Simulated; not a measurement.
# TiSe2 (model structure) sheet: optical absorption, part 2 of 2

Wanted: the polarisability per area and the absorbance of a TiSe2 (model structure) sheet. The cell was made here by substitution or stacking, whether or not such a phase is known.

DFT, PBE, plane-wave PAW, default files, scalar-relativistic, independent-particle optical response without local fields.

So far: The starting structure; Relaxation.

## (3) Ground state and bands

The self-consistent density comes first; it also tells whether there is a gap, which decides the occupations and the need for a Drude term.

This step: DFT, PBE, plane-wave PAW, default files, scalar-relativistic, ground state.

The cell differs from the one that the last finished run ended in (c 29.820 → 18.100 Å).

Input file input.yaml:

```yaml
crystal:
  lattice:
    - [3.539703269, -8.87411e-05, 0.0]
    - [1.7699098497, 3.0654393428, 0.0]
    - [0.0, 0.0, 18.1]
  atoms:
    - { symbol: Se, position: [0.3329384379, 0.3329384379, 0.5855519987] }
    - { symbol: Se, position: [0.6662673709, 0.6662673709, 0.4144480013] }
    - { symbol: Ti, position: [-0.0003804089, -0.0003804089, 0.5000005847] }
kpoints:
  mp_grid: { grid: [9, 9, 1] }
  band_path:
    path:
      - [0.0, 0.0, 0.0]
      - [0.0, -0.5, 0.0]
      - [0.33333333, -0.33333333, 0.0]
      - [0.0, 0.0, 0.0]
    npoints: 20
scf:
  occupations: { method: fermi_dirac, width: 0.05 }
  n_extra_bands: 7
hamiltonian:
  xc: pbe
  pseudopotentials: { kind: paw }
output:
  forces: true
  stress: true
  populations: true
  write_bands: true
```

Command:

```console
$ dft run input.yaml --threads 4 --pin off --max-ram 8192MiB --backend cpu --events-out ev --progress --plain --runs-dir out
```

Numbers of over 12 decimals in the logs are rounded to 6 here.

Log:

```text
[...]
Crystal: 3 atoms, lattice volume = 196.401 Å³
Basis set: ecut = 420 eV, 3775 PW (Γ), exchange–correlation on 48×48×250 points (8 copies of the dense FFT grid, shifted against one another)
Bands: 29, of which v1, the nominal top of the filled ones, is band 22 counted from 1 (21 counted from 0)
Symmetry: 2 space group operations
[...]
k-points: 25 of 81 (time reversal used)
[...]
SCF iter   1: F=—  HF=-13441.193512 eV  |F-HF|=—  |Δ(HF+E_count)|=         —  Δρ=1.34e-3  dr2=6.22e-3  ethr=1.77e-3  ⟨swp⟩=8.1  Hψ=3513  notcnv=0
[...]
SCF iter   6: F=-13441.194180 eV  HF=-13441.194180 eV  |F-HF|=6.43e-8  |Δ(HF+E_count)|=   1.34e-7  Δρ=6.19e-6  dr2=9.90e-8  ethr=2.27e-10  ⟨swp⟩=12.3  Hψ=3681  notcnv=0
SCF 1 converged in 6 iterations: F = -13441.194180 eV  dr2 = 9.90e-8
[...]
NSCF: frozen V_eff on 61 k-points
SCF converged after 6 iterations
Free energy (F): -13441.194180 eV
[...]
Internal energy: -13441.187548 eV  (E = F + TS)
E sigma→0 (E₀):  -13441.190864 eV
Entropy (-TS):   -0.006632 eV (-2.211 meV/atom)
Fermi energy:    -0.429559 eV
[...]
--- Forces (eV/Å), atoms counted from 1 ---
  atom   1  Se     0.00007133     0.00004118    -0.00727292
  atom   2  Se     0.00016482     0.00009516     0.00738058
  atom   3  Ti    -0.00023606    -0.00013628    -0.00011908
  max |Σ_I F_I| component: 1.14e-5 eV/Å
--- Stress (GPa, compression-positive) ---
        0.008810       0.000054      -0.000118
        0.000054       0.008747      -0.000068
       -0.000118      -0.000068      -0.018471
  P = ⅓ Tr σ = -0.0003 GPa (-0.003 kbar)
--- Band table (eV; the first three rows and the last of 25) ---
  k-point 0: bands = [... 18 lower, -2.5609, -1.7827, 0.0696, 0.0696, 0.0863, 0.0863, 0.4285, 3.0896, ... 3 higher]
  k-point 1: bands = [... 18 lower, -2.5281, -1.4390, -1.1482, -0.6162, 0.1778, 0.7003, 0.8140, 2.5074, ... 3 higher]
  k-point 2: bands = [... 18 lower, -2.7329, -2.4872, -1.3417, -1.1611, -0.0289, 1.0183, 1.0906, 2.1126, ... 3 higher]
  k-point 24: bands = [... 18 lower, -3.0098, -2.8198, -2.2709, -2.1623, 0.0420, 0.9856, 1.2648, 2.5924, ... 3 higher]
--- Löwdin populations: 3 sites ---
  site symbol       q [e]
     0     Se     16.2938
     1     Se     16.2938
     2     Ti     11.2578
  spilling = 0.003513 (of n_electrons = 44.000000)
```

Wall time 3 s (4 threads of Intel Xeon 6975P-C (Granite Rapids), shared host); peak memory 0.66 GiB.

Reading the cycles: dr2 is the Hartree energy of the density residual (eV), the measure of convergence; HF is the Harris–Foulkes estimate of the energy, which meets the free energy F at convergence.

This step gave:

```
free energy         : -13441.1942 eV
Fermi energy        : -0.4296 eV
electrons           : 44
symmetry operations : 2
gap on the path     : 0 eV
```

There are states at the Fermi level within the smearing, so the occupations stay smeared and the carriers get a Drude term. The cell is left with forces up to 0.01 eV/Å after its relaxation.

The electronic bands at the labelled points (eV, zero at the Fermi level; # counts the bands kept):

| point | #3 | #4 | #5 | #6 | #7 | #8 | #9 | #10 |
| --- | --- | --- | --- | --- | --- | --- | --- | --- |
| Γ | -2.13 | -1.35 | 0.50 | 0.50 | 0.52 | 0.52 | 0.86 | 3.52 |
| halfway | -2.65 | -2.06 | -0.99 | -0.82 | 0.33 | 1.47 | 1.56 | 2.60 |
| M | -2.60 | -2.25 | -1.83 | -1.02 | 0.02 | 1.38 | 1.75 | 3.40 |
| halfway | -2.67 | -2.49 | -2.15 | -1.92 | 0.73 | 1.46 | 1.63 | 2.81 |
| K | -3.86 | -2.60 | -2.21 | -2.21 | 1.16 | 1.47 | 1.47 | 2.93 |
| halfway | -2.92 | -2.08 | -1.72 | -0.98 | 0.72 | 1.26 | 1.69 | 2.60 |
| Γ | -2.13 | -1.35 | 0.50 | 0.50 | 0.52 | 0.52 | 0.86 | 3.52 |

## (4) Spectrum

With the density converged, the vertical transitions are summed over the zone.

This step: DFT, PBE, plane-wave PAW, default files, scalar-relativistic, independent-particle optical response without local fields.

input.yaml, the sections that differ from step 3:

```yaml
kpoints:
  mp_grid: { grid: [11, 11, 1] }
scf:
  occupations: { method: fermi_dirac, width: 0.05 }
output:
  optics:
    e_range: [0, 12]
    de: 0.05
    sigma: 0.1
    drude_damping: 0.03
    nscf_kmesh: { grid: [21, 21, 1] }
    bands: { spectra_wanted_up_to: 12 }
# crystal, hamiltonian: as in step 3
```

Log:

```text
[...]
Crystal: 3 atoms, lattice volume = 196.401 Å³
Basis set: ecut = 420 eV, 3775 PW (Γ)
Bands: 27, of which v1, the nominal top of the filled ones, is band 22 counted from 1 (21 counted from 0)
Symmetry: 2 space group operations
[...]
k-points: 36 of 121 (time reversal used)
[...]
SCF iter   1: F=—  HF=-13441.191983 eV  |F-HF|=—  |Δ(HF+E_count)|=         —  Δρ=1.34e-3  dr2=5.84e-3  ethr=1.77e-3  ⟨swp⟩=8.1  Hψ=4571  notcnv=0
[...]
SCF iter   9: F=-13441.192658 eV  HF=-13441.192658 eV  |F-HF|=7.28e-12  |Δ(HF+E_count)|=  1.75e-10  Δρ=4.19e-8  dr2=2.41e-12  ethr=1.00e-12  ⟨swp⟩=3.9  Hψ=2881  notcnv=0
SCF 1 converged in 9 iterations: F = -13441.192658 eV  dr2 = 2.41e-12
[...]
WARN: output.optics: on 11 of the rows wanted, those up to 12.000 eV, the energy-loss function is not bounded in the bands left out, and is left empty along some axis. In full: what the bands over the 58 summed would add to eps1, eps2 and the energy-loss function is held between a lower and an upper bound (7 Lanczos steps). eps1, eps2 and their loss function (loss_summed_bands) are given on every row as the summed ba [...]
SCF converged after 9 iterations
Free energy (F): -13441.192658 eV
[...]
Internal energy: -13441.185169 eV  (E = F + TS)
E sigma→0 (E₀):  -13441.188914 eV
Entropy (-TS):   -0.007490 eV (-2.497 meV/atom)
Fermi energy:    -0.417503 eV
[...]
--- Band table (eV; the first three rows and the last of 36) ---
  k-point 0: bands = [... 18 lower, -2.5611, -1.7832, 0.0705, 0.0705, 0.0856, 0.0857, 0.4299, 3.0898, ... 1 higher]
  k-point 1: bands = [... 18 lower, -2.5381, -1.5104, -0.8757, -0.4951, 0.1985, 0.6039, 0.7439, 2.6524, ... 1 higher]
  k-point 2: bands = [... 18 lower, -2.4951, -2.1722, -1.2983, -0.9928, 0.0641, 0.9479, 1.0113, 2.1438, ... 1 higher]
  k-point 35: bands = [... 18 lower, -3.0109, -2.7812, -2.2594, -1.9820, -0.0617, 0.9749, 1.2851, 2.6874, ... 1 higher]
```

Wall time 48 s (4 threads); peak memory 2.4 GiB; 3.1 min of CPU time.

Read-outs, printed or worked out from the files:

- strongest absorbance peak: 1.172 eV
- peak absorbance: 18.59 %
- bands summed: 58
- spectra valid up to: 17.80 eV
- program's estimate of the k-sum error in Im epsilon: 0.17 %
- electrons in the f-sum: 18.93

The absorbance of the free sheet, E ∥ x or y has structure finer than the step of the table below, so its rows give means over 0.5 eV, whole bins alone (the curve runs from 0.3 to 12 eV). Peaks (eV: height): 1.15: 18.3, 3.55: 17.6, 4.70: 13.3, 5.30: 10.1, 7.45: 8.49, 9.50: 15.8, 11.85: 10.8.

The absorbance of the free sheet, E ∥ x or y by photon energy; means over each step:

photon energy (eV), absorbance of the free sheet, E ∥ x or y (%) and a bar from the least value:
```
      1.0       10.6 ####################
      1.5        7.3 ############
      2.0        3.1 #
      2.5        5.6 #######
      3.0        6.2 #########
      3.5       14.1 ##############################
      4.0       11.9 ########################
      4.5       12.2 #########################
      5.0        9.3 #################
      5.5        6.9 ###########
      6.0        4.2 ####
      6.5        2.8 
      7.0        4.3 ####
      7.5        7.6 ############
      8.0        8.5 ###############
      8.5        9.8 ##################
      9.0       12.0 ########################
      9.5       14.3 ##############################
     10.0       13.0 ###########################
     10.5       11.0 #####################
     11.0        9.8 ##################
     11.5        8.4 ###############
```

The Im polarisability per area, E ∥ x or y has structure finer than the step of the table below, so its rows give means over 0.5 eV, whole bins alone (the curve runs from 0.3 to 12 eV). Peaks (eV: height): 1.15: 31.1, 3.55: 9.57.

Im polarisability per area, E ∥ x or y against photon energy; means over each step:

| photon energy (eV) | Im polarisability per area, E ∥ x or y (Å) |
| --- | --- |
| 1.0 | 18.3 |
| 1.5 | 8.88 |
| 2.0 | 2.53 |
| 2.5 | 3.69 |
| 3.0 | 3.47 |
| 3.5 | 7.47 |
| 4.0 | 5.38 |
| 4.5 | 4.87 |
| 5.0 | 3.25 |
| 5.5 | 2.15 |
| 6.0 | 1.16 |
| 6.5 | 0.704 |
| 7.0 | 0.999 |
| 7.5 | 1.72 |
| 8.0 | 1.83 |
| 8.5 | 2.01 |
| 9.0 | 2.40 |
| 9.5 | 2.77 |
| 10.0 | 2.36 |
| 10.5 | 1.86 |
| 11.0 | 1.56 |
| 11.5 | 1.27 |

Table of Re polarisability per area, E ∥ x or y by photon energy:

photon energy (eV), Re polarisability per area, E ∥ x or y (Å) and a bar from the least value:
```
      0.5        1.5 ###########
      1.0       15.8 ##############################
      1.5       -7.1 
      2.0       -0.3 #########
      2.5        1.8 ############
      3.0        3.1 #############
      3.5        3.7 ##############
      4.0       -0.9 ########
      4.5       -1.3 ########
      5.0       -2.4 ######
      5.5       -2.3 ######
      6.0       -1.3 ########
      6.5       -0.6 #########
      7.0        0.5 ##########
      7.5        0.2 ##########
      8.0        0.6 ##########
      8.5        0.4 ##########
      9.0        0.1 ##########
      9.5       -0.3 #########
     10.0       -0.9 ########
     10.5       -1.3 ########
     11.0       -1.1 ########
     11.5       -1.2 ########
     12.0       -1.2 ########
```

## (5) Outcome

```yaml
gap_on_the_path: 0 eV
strongest_absorbance_peak: 1.17 eV
peak_absorbance: 18.6 %
```

In words: At this level (PBE, independent particles) the TiSe2 sheet is metallic or nearly so and absorbs 3.2 % of green light at normal incidence. In the base run the highest peak of the absorbance, the carriers’ rise at the lowest energies apart, is 18.6 % of normally incident light, at 1.17 eV (E ∥ x, up to 12 eV). The carriers' damping of 0.03 eV is typed, not computed; it shapes the response at the lowest energies. The run has no spin polarisation; magnetic order or correlation, untested here, could change the spectrum. In the base run the cell is 18.1 Å high, and the in-plane polarisability is (ε − 1) times that height over 4π; a run in another cell uses its own height. The Fermi-Dirac width of 0.05 eV acts as an electron temperature of 580 K in the carriers' term.

[Logs are printed without paths, hosts, clocks, repeated set-up lines and the standing remarks that a program may print on its own settings, such as how far it seeks lower states.]

[Hosts, paths, dates, database ids (printed as entryN), source tags and the programs' standing remarks are cut or masked in the printed files.]
